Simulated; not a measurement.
## Effective band structure of Ag3Sb

Aim: the bands of Ag3Sb unfolded onto the small cell's zone, to see what the superstructure does to them. Spin–orbit coupling is left out of the bands unless a step names it.

Method: DFT, r2SCAN, plane-wave PAW, default files, scalar-relativistic.

The database entry behind the starting cell is an old determination (1940), so it need not match the best structure at ambient conditions.

## (1) The structure

The structure is orthorhombic, space group Pmm2 (No. 25). Conventional cell: a = 2.990 Å, b = 4.820 Å, c = 5.225 Å, α = 90.00°, β = 90.00°, γ = 90.00°. Sb has 10 Ag at 2.97 to 3.03 Å and 2 Sb at 2.99 Å nearest. Nearest to Ag lie 8 Ag at 2.92 to 3.10 Å and 4 Sb at 2.97 Å. Nearest to Ag lie 10 Ag at 2.92 to 3.10 Å and 2 Sb at 3.03 Å. Nearest to Ag lie 8 Ag at 2.94 to 2.99 Å and 4 Sb at 3.01 Å. Farther neighbours are not listed.

## (2) Unfolding onto the small cell

The supercell folds the bands of 2 small cells together. Projecting each state on the small cell's wave vectors undoes that and gives the initial-state part of what angle-resolved photoemission maps, without matrix elements.

Contents of input.yaml:

```yaml
crystal:
  lattice:
    - [2.99, 0.0, 0.0]
    - [0.0, 4.82, 0.0]
    - [0.0, 0.0, 5.225]
  atoms:
    - { symbol: Sb, position: [0.0, 0.0, 0.0] }
    - { symbol: Ag, position: [0.5, 0.5, 0.83] }
    - { symbol: Ag, position: [0.0, 0.5, 0.35] }
    - { symbol: Ag, position: [0.5, 0.0, 0.5] }
kpoints:
  mp_grid: { grid: [12, 8, 8] }
  band_path:
    path:
      - [0.0, 0.0, 0.0]
      - [0.5, 0.0, 0.0]
      - [0.5, 0.5, 0.0]
      - [0.0, 0.5, 0.0]
      - [0.0, 0.0, 0.0]
      - [0.0, 0.0, 0.5]
      - [0.5, 0.0, 0.5]
      - [0.5, 0.5, 0.5]
      - [0.0, 0.5, 0.5]
      - [0.0, 0.0, 0.5]
    npoints: 5
scf:
  occupations: { method: fermi_dirac, width: 0.05 }
  n_extra_bands: 10
hamiltonian:
  xc: r2scan
  pseudopotentials: { kind: paw }
output:
  forces: true
  stress: true
  dos:
    projected: true
    de: 0.05
    e_range: [-30, 12]
    nscf_kmesh: { grid: [16, 10, 10] }
  fatbands: true
  eigenstates:
    kpoints:
      - [0.0, 0.0, 0.0]
      - [-0.04152767, 0.0, -0.04189783]
      - [-0.08305533, 0.0, -0.08379567]
      - [-0.124583, 0.0, -0.1256935]
      - [-0.16611067, 0.0, -0.16759133]
      - [-0.20763833, 0.0, -0.20948917]
      # [... 48 more points ...]
      - [-0.35990617, -0.5, 0.07824683]
      - [-0.332221, -0.5, -0.005549]
    e_range: [-9.0, 4.0]
    unfold: { supercell_matrix: [[-1, 0, 0], [0, 0, -1], [-1, -2, 0]] }
```

On the command line:

```sh
dft run input.yaml --threads 2 --pin off --max-ram 6144MiB --backend cpu --events-out ev --progress --plain --runs-dir out
```

Numbers of over 12 decimals in the logs are rounded to 6 here.

The program printed:

```text
scf.n_extra_bands = 10 over 36 filled bands (N_el = 72.0): the run solves 46 bands
Engine: dft, aarch64-unknown-linux-gnu
Pseudopotentials: kind: paw
Pseudopotential: Sb, paw, valence charge 15, recommended cutoff 500 eV (meta_gga), Sb.paw
Pseudopotential: Ag, paw, valence charge 19, recommended cutoff 500 eV (meta_gga), Ag.paw
Functional definition: r2SCAN
  parameter k0 = 0.174
  parameter k1 = 0.065
  parameter a1 = 4.9479
  exchange = r2scan_x(k0 = k0, k1 = k1, a1 = a1)
  correlation = r2scan_c
Crystal: 4 atoms, lattice volume = 75.302 Å³
Basis set: ecut = 500 eV, 1905 PW (Γ), exchange–correlation on 96×144×160 points (64 copies of the dense FFT grid, shifted against one another)
Bands: 46, of which v1, the nominal top of the filled ones, is band 36 counted from 1 (35 counted from 0)
Symmetry: 4 space group operations
Space group: Pmm2 (ITA 25), of the structure as read, at distance tolerance 4.2e-5 Å
k-points: 175 of 768 (time reversal used)
Non-local potential: Sb, projectors of the file, l = 0: 2, l = 1: 2, l = 2: 2, l = 3: 2
Non-local potential: Ag, projectors of the file, l = 0: 3, l = 1: 2, l = 2: 2, l = 3: 1
PAW form: soft (Blöchl's): semilocal exchange-correlation on the pseudo side does not see the compensation charge
PAW frozen core: Sb, regenerated for the run's functional (the file was generated under x = pbe(κ = 0.804, μ = 0.219515), c = pbe(β = 0.066725))
PAW frozen core: Ag, regenerated for the run's functional (the file was generated under x = pbe(κ = 0.804, μ = 0.219515), c = pbe(β = 0.066725))
PAW one-centre angular grid: Sb, 590 points (default); XC on 160 Gauss nodes
PAW one-centre angular grid: Ag, 590 points (default); XC on 160 Gauss nodes
Initial density: superposition of atomic densities (neutral atoms: chi_scale 0, normalization atom), corrected by the library's trained network
Initial wavefunctions: pseudopotential atomic-orbital guess
Functional: x = r2scan, c = r2scan; τ floored in thin density (d = 2e-4 eV/Å³)
SCF iter   1: F=—  HF=-29310.380027 eV  |F-HF|=—  |Δ(HF+E_count)|=         —  Δρ=1.01e-2  dr2=7.09e-2  dr2_τ=2.51e-3  ethr=1.77e-3  ⟨swp⟩=6.4  Hψ=31689  notcnv=0  defer=126
preconditioner: auto → Kerker (q_TF=auto, 2.708 Å⁻¹)  [metal: Δε(μ)=0.049 eV  Ē_g=11.952 eV  σ=0.050 eV  W_gap=0.23  n_scr=22 (ndim 8)  ℏωp=26.4 eV  f_vac=0.000  D(μ)=1.07/eV (n_scr^D=4)]
SCF iter   2: F=—  HF=-29310.378338 eV  |F-HF|=—  |Δ(HF+E_count)|=   1.69e-3  Δρ=4.96e-3  dr2=1.26e-2  dr2_τ=1.57e-3  ethr=9.84e-5  ⟨swp⟩=2.3  Hψ=13760  notcnv=0  defer=633
SCF iter   3: F=—  HF=-29310.379759 eV  |F-HF|=—  |Δ(HF+E_count)|=   1.42e-3  Δρ=1.84e-3  dr2=2.14e-3  dr2_τ=7.52e-5  ethr=1.76e-5  ⟨swp⟩=1.8  Hψ=8205  notcnv=0  defer=633
SCF iter   4: F=—  HF=-29310.380231 eV  |F-HF|=—  |Δ(HF+E_count)|=   4.73e-4  Δρ=5.10e-4  dr2=3.33e-4  dr2_τ=6.15e-6  ethr=2.97e-6  ⟨swp⟩=2.0  Hψ=10737  notcnv=0  defer=633
SCF iter   5: F=—  HF=-29310.380311 eV  |F-HF|=—  |Δ(HF+E_count)|=   7.94e-5  Δρ=1.82e-4  dr2=3.26e-5  dr2_τ=1.04e-6  ethr=4.62e-7  ⟨swp⟩=2.0  Hψ=10751  notcnv=0  defer=633
SCF iter   6: F=—  HF=-29310.380311 eV  |F-HF|=—  |Δ(HF+E_count)|=   6.58e-8  Δρ=3.51e-5  dr2=9.31e-7  dr2_τ=4.98e-8  ethr=4.53e-8  ⟨swp⟩=2.0  Hψ=10762  notcnv=0  defer=633
SCF iter   7: F=—  HF=-29310.380311 eV  |F-HF|=—  |Δ(HF+E_count)|=   5.30e-7  Δρ=1.61e-5  dr2=2.30e-7  dr2_τ=1.13e-8  ethr=1.39e-10  ⟨swp⟩=10.7  Hψ=41586  notcnv=0
SCF iter   8: F=-29310.380311 eV  HF=-29310.380311 eV  |F-HF|=1.86e-8  |Δ(HF+E_count)|=   1.16e-7  Δρ=7.70e-6  dr2=6.51e-8  dr2_τ=2.35e-9  ethr=1.39e-10  ⟨swp⟩=4.0  Hψ=24827  notcnv=0
SCF 1 converged in 8 iterations: F = -29310.380311 eV  dr2 = 6.51e-8
  greatest PAW one-centre occupation: 1.001 electrons in one spin orbital (limit 2), on the Ag atom at site 3 (counted from 0), in its partial waves of l = 1
NSCF: frozen V_eff on 46 k-points
NSCF: frozen V_eff on 324 k-points
[...]
SCF converged after 8 iterations
Free energy (F): -29310.380311 eV
Harris-Foulkes:  -29310.380311 eV  (|F-HF|=1.86e-8)
Internal energy: -29310.370717 eV  (E = F + TS)
E sigma→0 (E₀):  -29310.375514 eV
Entropy (-TS):   -0.009594 eV (-2.399 meV/atom)
Fermi energy:    16.393954 eV
--- Per-component energies (eV) ---
  E_band       = -925.844158
  E_kinetic    = 1792.478995
  E_local      = -8338.422171  (includes V_loc(G=0)·N_el)
  E_nonlocal   = 608.110261
  E_hartree    = 3815.165083
  E_xc         = -663.328838
  E_vxc        = -892.679930  (∫ρ·V_xc dr)
  E_paw        = -16369.804178  (= ΣΔE_a)
  E_vpaw       = -1789.533765  (= ΣTr[D̂ρ^β])
  E_aug_tail   = 0.000175  (compensation charges beyond the density's cutoff)
  E_vtau       = 63.864155  (kinetic-family band-sum trace: ∫τ·v_τ [+ j·A + Jᵃ·Aᵃ] dr)
  E_ewald      = -10153.548149
  E_core_change = -1.021895  (= ΣΔE_core)
  E_smearing   = -0.009594  (= −TS)
  E_closure    = 0.000000  (closes the sum)
  Σ components = -29310.380311   (vs F -29310.380311, Δ=0.00e0)
--- Forces (eV/Å), atoms counted from 1 ---
  atom   1  Sb     0.00000000     0.00000000     0.26495753
  atom   2  Ag     0.00000000     0.00000000    -0.18234679
  atom   3  Ag     0.00000000     0.00000000    -0.04013197
  atom   4  Ag     0.00000000     0.00000000    -0.04249384
  max |Σ_I F_I| component: 1.51e-5 eV/Å
--- Stress (GPa, compression-positive) ---
        7.978552       0.000000       0.000000
        0.000000       2.185768       0.000000
        0.000000       0.000000       2.696096
  P = ⅓ Tr σ = 4.2868 GPa (42.868 kbar)
--- Band table (eV; the first three rows and the last of 175) ---
  k-point 0: bands = [... 32 lower, 12.6253, 12.9582, 13.1494, 14.0374, 16.6005, 20.3887, 20.5455, 21.2496, ... 6 higher]
  k-point 1: bands = [... 32 lower, 12.6272, 12.6754, 13.2661, 14.8077, 16.6361, 19.8369, 20.1181, 21.3427, ... 6 higher]
  k-point 2: bands = [... 32 lower, 12.3822, 12.6317, 13.8863, 15.5869, 17.0838, 18.8321, 19.6860, 21.5827, ... 6 higher]
  k-point 174: bands = [... 32 lower, 12.6470, 12.6701, 14.2276, 14.3968, 16.4724, 18.2282, 18.3195, 19.2254, ... 6 higher]
```

The job ended after 2.9 min (2 threads of Arm Neoverse V1, shared host; peak memory 0.95 GiB; 5.7 min of CPU time).

Reading the cycles: dr2 is the Hartree energy of the density residual (eV), the measure of convergence; HF is the Harris–Foulkes estimate of the energy, which meets the free energy F at convergence.

Numbers from this step:

```yaml
free_energy: -29310.3803 eV
energy_at_zero_smearing: -29310.3755 eV
smearing_term_ts: 0.009594 eV
fermi_energy: 16.39 eV
symmetry_operations: 4
pressure: 4.287 GPa
zero_of_energy: Fermi level
share_of_occupied_states_in_no_projected_shell: 0.0115 of the occupied states in the window
dos_at_the_fermi_level: 1.143 states/eV/cell
```

A(k,E), total over k along the path and E. Zero: Fermi level.

Ten even steps from '0' (0.01 eV⁻¹) to '9' (5.28 eV⁻¹), each cell a mean:
```
000000000000110000000000010310
000001000012230000000000002101
000000110000000000000000000002
001011001000000000000000000011
110111000001000011000000000010
000000100110110000000000001102
001200000111001100000000000010
000100000210010000000000000100
001000112010001000000000011001
010001000110000100000000011101
010000001110000100000000110010
310001120002000021000000110100
111123332001331223111111256531
333564445664222234655567654544
687543433334669976766565543344
876654555555555688765654234225
013332224555554210135555543566
333354544455333333221113333334
110001222000100112200120012210
000000000000010000022100000000
000000000000000000000000000000
000000000000000000000000000000
```
Columns: k along the path (Å⁻¹) from 0 to 5.86 (not evenly spaced); rows upwards: E (eV) from -8.71 to 2.55.

Electronic bands along the path, in eV, zero at the Fermi level; # counts the bands kept:

```tsv
point	#16	#17	#18	#19	#20	#21	#22	#23
Γ	-3.78	-3.45	-3.26	-2.37	0.19	3.98	4.14	4.84
0.40 of the way	-4.28	-2.55	-1.94	-1.91	0.64	0.90	5.02	5.05
X	-3.94	-3.17	0.89	1.06	1.33	1.45	2.75	3.69
0.40 of the way	-3.83	-3.09	-0.24	0.59	1.09	1.86	2.92	3.41
S	-3.86	-3.13	-1.66	-0.67	1.47	2.63	3.35	4.58
0.60 of the way	-4.21	-3.90	-2.17	-0.09	0.38	1.30	2.69	6.06
Y	-4.13	-3.79	-3.48	-0.91	-0.56	2.25	5.63	6.77
0.40 of the way	-4.04	-3.79	-3.26	-1.93	1.15	2.53	3.65	5.33
Γ	-3.78	-3.45	-3.26	-2.37	0.19	3.98	4.14	4.84
0.40 of the way	-3.95	-3.78	-2.79	-1.04	0.40	2.83	3.40	5.07
Z	-4.38	-3.77	-1.54	-0.76	1.08	1.71	4.92	5.53
0.40 of the way	-3.98	-3.97	-0.83	-0.15	1.09	1.98	2.26	5.17
U	-3.77	-3.35	-1.91	-0.56	1.26	2.75	4.12	4.27
0.40 of the way	-3.77	-3.57	-2.21	-0.46	-0.11	2.74	3.43	3.84
R	-3.76	-3.74	-2.18	-2.01	0.06	1.82	1.91	2.82
0.40 of the way	-3.90	-3.28	-3.26	-1.92	-0.96	4.31	4.39	6.53
T	-4.25	-4.24	-3.93	-3.87	4.82	5.85	5.90	6.13
0.40 of the way	-4.37	-4.00	-3.48	-2.38	3.04	4.59	5.61	5.92
Z	-4.38	-3.77	-1.54	-0.76	1.08	1.71	4.92	5.53
```

Of the projections kept (Sb s, Sb p, Ag s, Ag d, not projected), the largest for each band there; the rest of the weight can lie on other orbitals:

```tsv
point	#16	#17	#18	#19	#20	#21	#22	#23
Γ	Ag d 1.00	Sb p 0.72	Ag d 0.38	Ag d 0.40	Ag s 0.67	not projected 0.94	not projected 0.62	Sb p 0.91
X	Ag d 0.92	Ag d 0.68	Sb p 0.77	Ag s 0.70	Sb p 0.82	Ag s 0.64	not projected 0.74	not projected 0.99
S	Ag d 0.99	Ag d 0.63	Sb p 0.55	Ag s 0.70	Sb p 0.71	not projected 0.84	not projected 0.94	Ag s 0.83
Y	Ag d 0.96	Ag d 1.00	Sb p 0.63	Sb p 0.34	Ag s 0.57	Ag s 0.75	Sb p 0.95	not projected 0.56
Γ	Ag d 1.00	Sb p 0.72	Ag d 0.38	Ag d 0.40	Ag s 0.67	not projected 0.94	not projected 0.62	Sb p 0.91
Z	Ag d 1.00	Ag d 1.00	Sb p 0.65	Ag s 0.62	not projected 0.97	Ag s 0.46	not projected 0.67	Ag s 0.44
```

Peaks of A(k,E) at the labelled points: for each region the eleven nearest the zero at most, each over 6 % of that point's highest, and the highest may be left out; weight and spread sum the levels within three half widths or 0.3 eV, so near peaks share levels. Peaks of the spectral function, the first 40 of 63 rows:

```tsv
point	weight on	E (eV)	A (1/eV)	weight near the peak	rms spread of levels (eV)
Γ	total	-6.41	4.136	0.919	0.037
Γ	total	-5.57	2.456	0.585	0.127
Γ	total	-5.25	11.74	3.042	0.065
Γ	total	-5.15	8.957	3.042	0.065
Γ	total	-4.69	6.778	2.211	0.117
Γ	total	-4.47	6.263	2.211	0.117
Γ	total	-3.79	3.373	0.523	0.007
Γ	total	-3.45	5.427	1.068	0.08
Γ	total	-3.25	1.933	1.068	0.08
Γ	total	-2.37	1.438	0.221	0
Γ	total	0.19	3.866	0.617	0
M	total	-4.95	4.617	1.5	0.128
M	total	-4.89	4.552	1.5	0.128
M	total	-4.51	5.334	1	0.025
M	total	-4.15	3.498	1	0.146
M	total	-3.85	4.045	1	0.048
M	total	-3.77	4.05	1	0.048
M	total	-3.35	3.304	0.5	0
M	total	-1.91	3.19	0.5	0
M	total	-0.55	3.108	0.5	0
M	total	1.27	3.188	0.5	0
K	total	-5.33	4.581	1.589	0.098
K	total	-4.89	4.95	0.734	0
K	total	-4.57	5.448	1.847	0.102
K	total	-4.41	3.953	2.281	0.147
K	total	-4.33	4.503	2.281	0.147
K	total	-4.17	3.306	1.281	0.098
K	total	-2.47	3.736	0.6	0
K	total	-1.17	4.387	0.686	0
K	total	-0.79	5.388	0.83	0
K	total	-0.35	1.381	0.207	0
K	total	1.87	2.28	0.361	0
A	total	-5.79	5.33	1.646	0.111
A	total	-5.33	6.582	1.732	0.066
A	total	-5.21	6.489	2.852	0.158
A	total	-4.97	6.571	2.082	0.125
A	total	-4.61	6.311	1.448	0.082
A	total	-4.19	5.448	0.999	0.031
A	total	-3.79	0.666	0.072	0
A	total	-3.47	1.434	0.22	0
```

The DOS has structure finer than the step of the table below, so its rows give means over 1 eV, whole bins alone (the curve runs from -14.1 to 7.47 eV). Peaks (eV: height): total -5.9: 12.4, -5.5: 12.0, -5.1: 13.1, -4.6: 15.5; Ag 4d -5.9: 11.5, -5.5: 11.2, -5.1: 12.3, -4.6: 14.8; Sb 5p -6.6: 1.29, -3.3: 0.653, -1.7: 0.621, 1.0: 0.636; Ag 5s -6.6: 0.869, 0.9: 0.553, 2.8: 0.766, 3.4: 0.808; Sb 5s -12.0: 0.823, -9.4: 0.546, -4.4: 0.149.

* holds the states left over by the projection beside any projected weight of its own. Table of DOS by E, zero at the Fermi level; means over each step; values in states/eV/cell:

```tsv
E (eV)	total	Ag 4d	Sb 5p	Ag 5s	Sb 5s	Ag 5p*	Sb 4d
-13	0.0329	0.00143	3.0e-4	0.0109	0.0201	3.1e-5	1.5e-5
-12	0.826	0.0396	0.0458	0.161	0.574	0.00337	3.9e-4
-11	0.474	0.0387	0.0728	0.0578	0.302	0.00274	5.8e-5
-10	0.437	0.0686	0.0542	0.0309	0.280	0.00298	1.1e-4
-9	0.230	0.0471	0.00922	0.0107	0.161	0.00211	1.5e-4
-8	0.0251	0.00427	0.00899	0.0115	1.6e-4	1.1e-4	2.7e-6
-7	2.82	1.62	0.662	0.497	0.0269	0.0120	7.0e-4
-6	9.98	8.96	0.546	0.392	0.0358	0.0459	0.00181
-5	11.8	11.1	0.287	0.218	0.0560	0.0607	0.00186
-4	6.69	6.21	0.203	0.155	0.0831	0.0345	6.2e-4
-3	1.72	0.829	0.527	0.240	0.0838	0.0411	4.8e-4
-2	1.28	0.343	0.530	0.258	0.0791	0.0685	4.9e-4
-1	1.15	0.197	0.465	0.297	0.0874	0.107	4.1e-4
0	1.13	0.129	0.404	0.353	0.0640	0.185	4.9e-4
1	1.26	0.107	0.463	0.415	0.0574	0.221	4.9e-4
2	1.05	0.0567	0.250	0.451	0.0303	0.264	4.1e-4
3	1.67	0.0660	0.353	0.683	0.0217	0.547	5.1e-4
4	1.78	0.0447	0.313	0.576	0.00974	0.839	3.0e-4
5	1.64	0.0261	0.339	0.323	0.00622	0.947	1.5e-4
6	1.34	0.0140	0.126	0.194	0.00198	1.00	6.5e-5
```

This run's widths, added to any smearing of the DOS itself: Gaussian 0.35 eV, Lorentzian 0.1 eV. The intensity by binding energy, zero at the Fermi level; values in % of the maximum within 13 eV:

```tsv
binding energy (eV)	21.2 eV	150 eV	1486.7 eV	5950 eV
-1.0	0.165	0.167	0.158	0.237
-0.5	0.257	0.265	0.241	0.436
0.0	1.79	1.94	1.59	4.43
0.5	3.58	3.84	3.15	8.81
1.0	4.12	4.17	3.54	9.04
1.5	5.07	5.06	4.39	10.3
2.0	5.91	5.71	5.12	10.6
2.5	6.68	6.54	5.99	11.1
3.0	10.8	10.6	10.0	15.4
3.5	17.7	17.6	17.1	21.3
4.0	61.3	61.4	61.3	62.0
4.5	93.4	93.5	93.5	93.7
5.0	96.0	95.7	95.8	95.8
5.5	85.4	84.9	84.9	85.7
6.0	80.9	80.5	80.3	82.4
6.5	57.0	56.4	55.6	63.2
7.0	14.2	14.0	13.3	19.8
7.5	2.79	2.81	2.60	4.30
8.0	0.833	0.851	0.823	1.05
8.5	0.523	0.568	0.539	0.743
9.0	0.615	1.18	0.917	2.55
9.5	1.44	3.38	2.47	8.23
10.0	1.03	2.41	1.73	6.18
10.5	0.872	2.22	1.54	5.99
11.0	0.696	2.38	1.59	6.71
11.5	-	2.97	1.91	8.70
12.0	-	4.56	2.81	13.8
12.5	-	1.91	1.18	5.67
13.0	-	0.203	0.151	0.473
13.5	-	0.109	0.0910	0.204
14.0	-	0.0821	0.0719	0.137
```

(Continued in part 2 of 2.)

[Logs are printed without paths, hosts, clocks, repeated set-up lines and the standing remarks that a program may print on its own settings, such as how far it seeks lower states.]

[Hosts, paths, dates, database ids (printed as entryN), source tags and the programs' standing remarks are cut or masked in the printed files.]

[Maps of the electrostatic potential energy from the program leave out the sawtooth potential of an applied field or a dipole correction, so their vacuum need not be flat; work functions include it.]
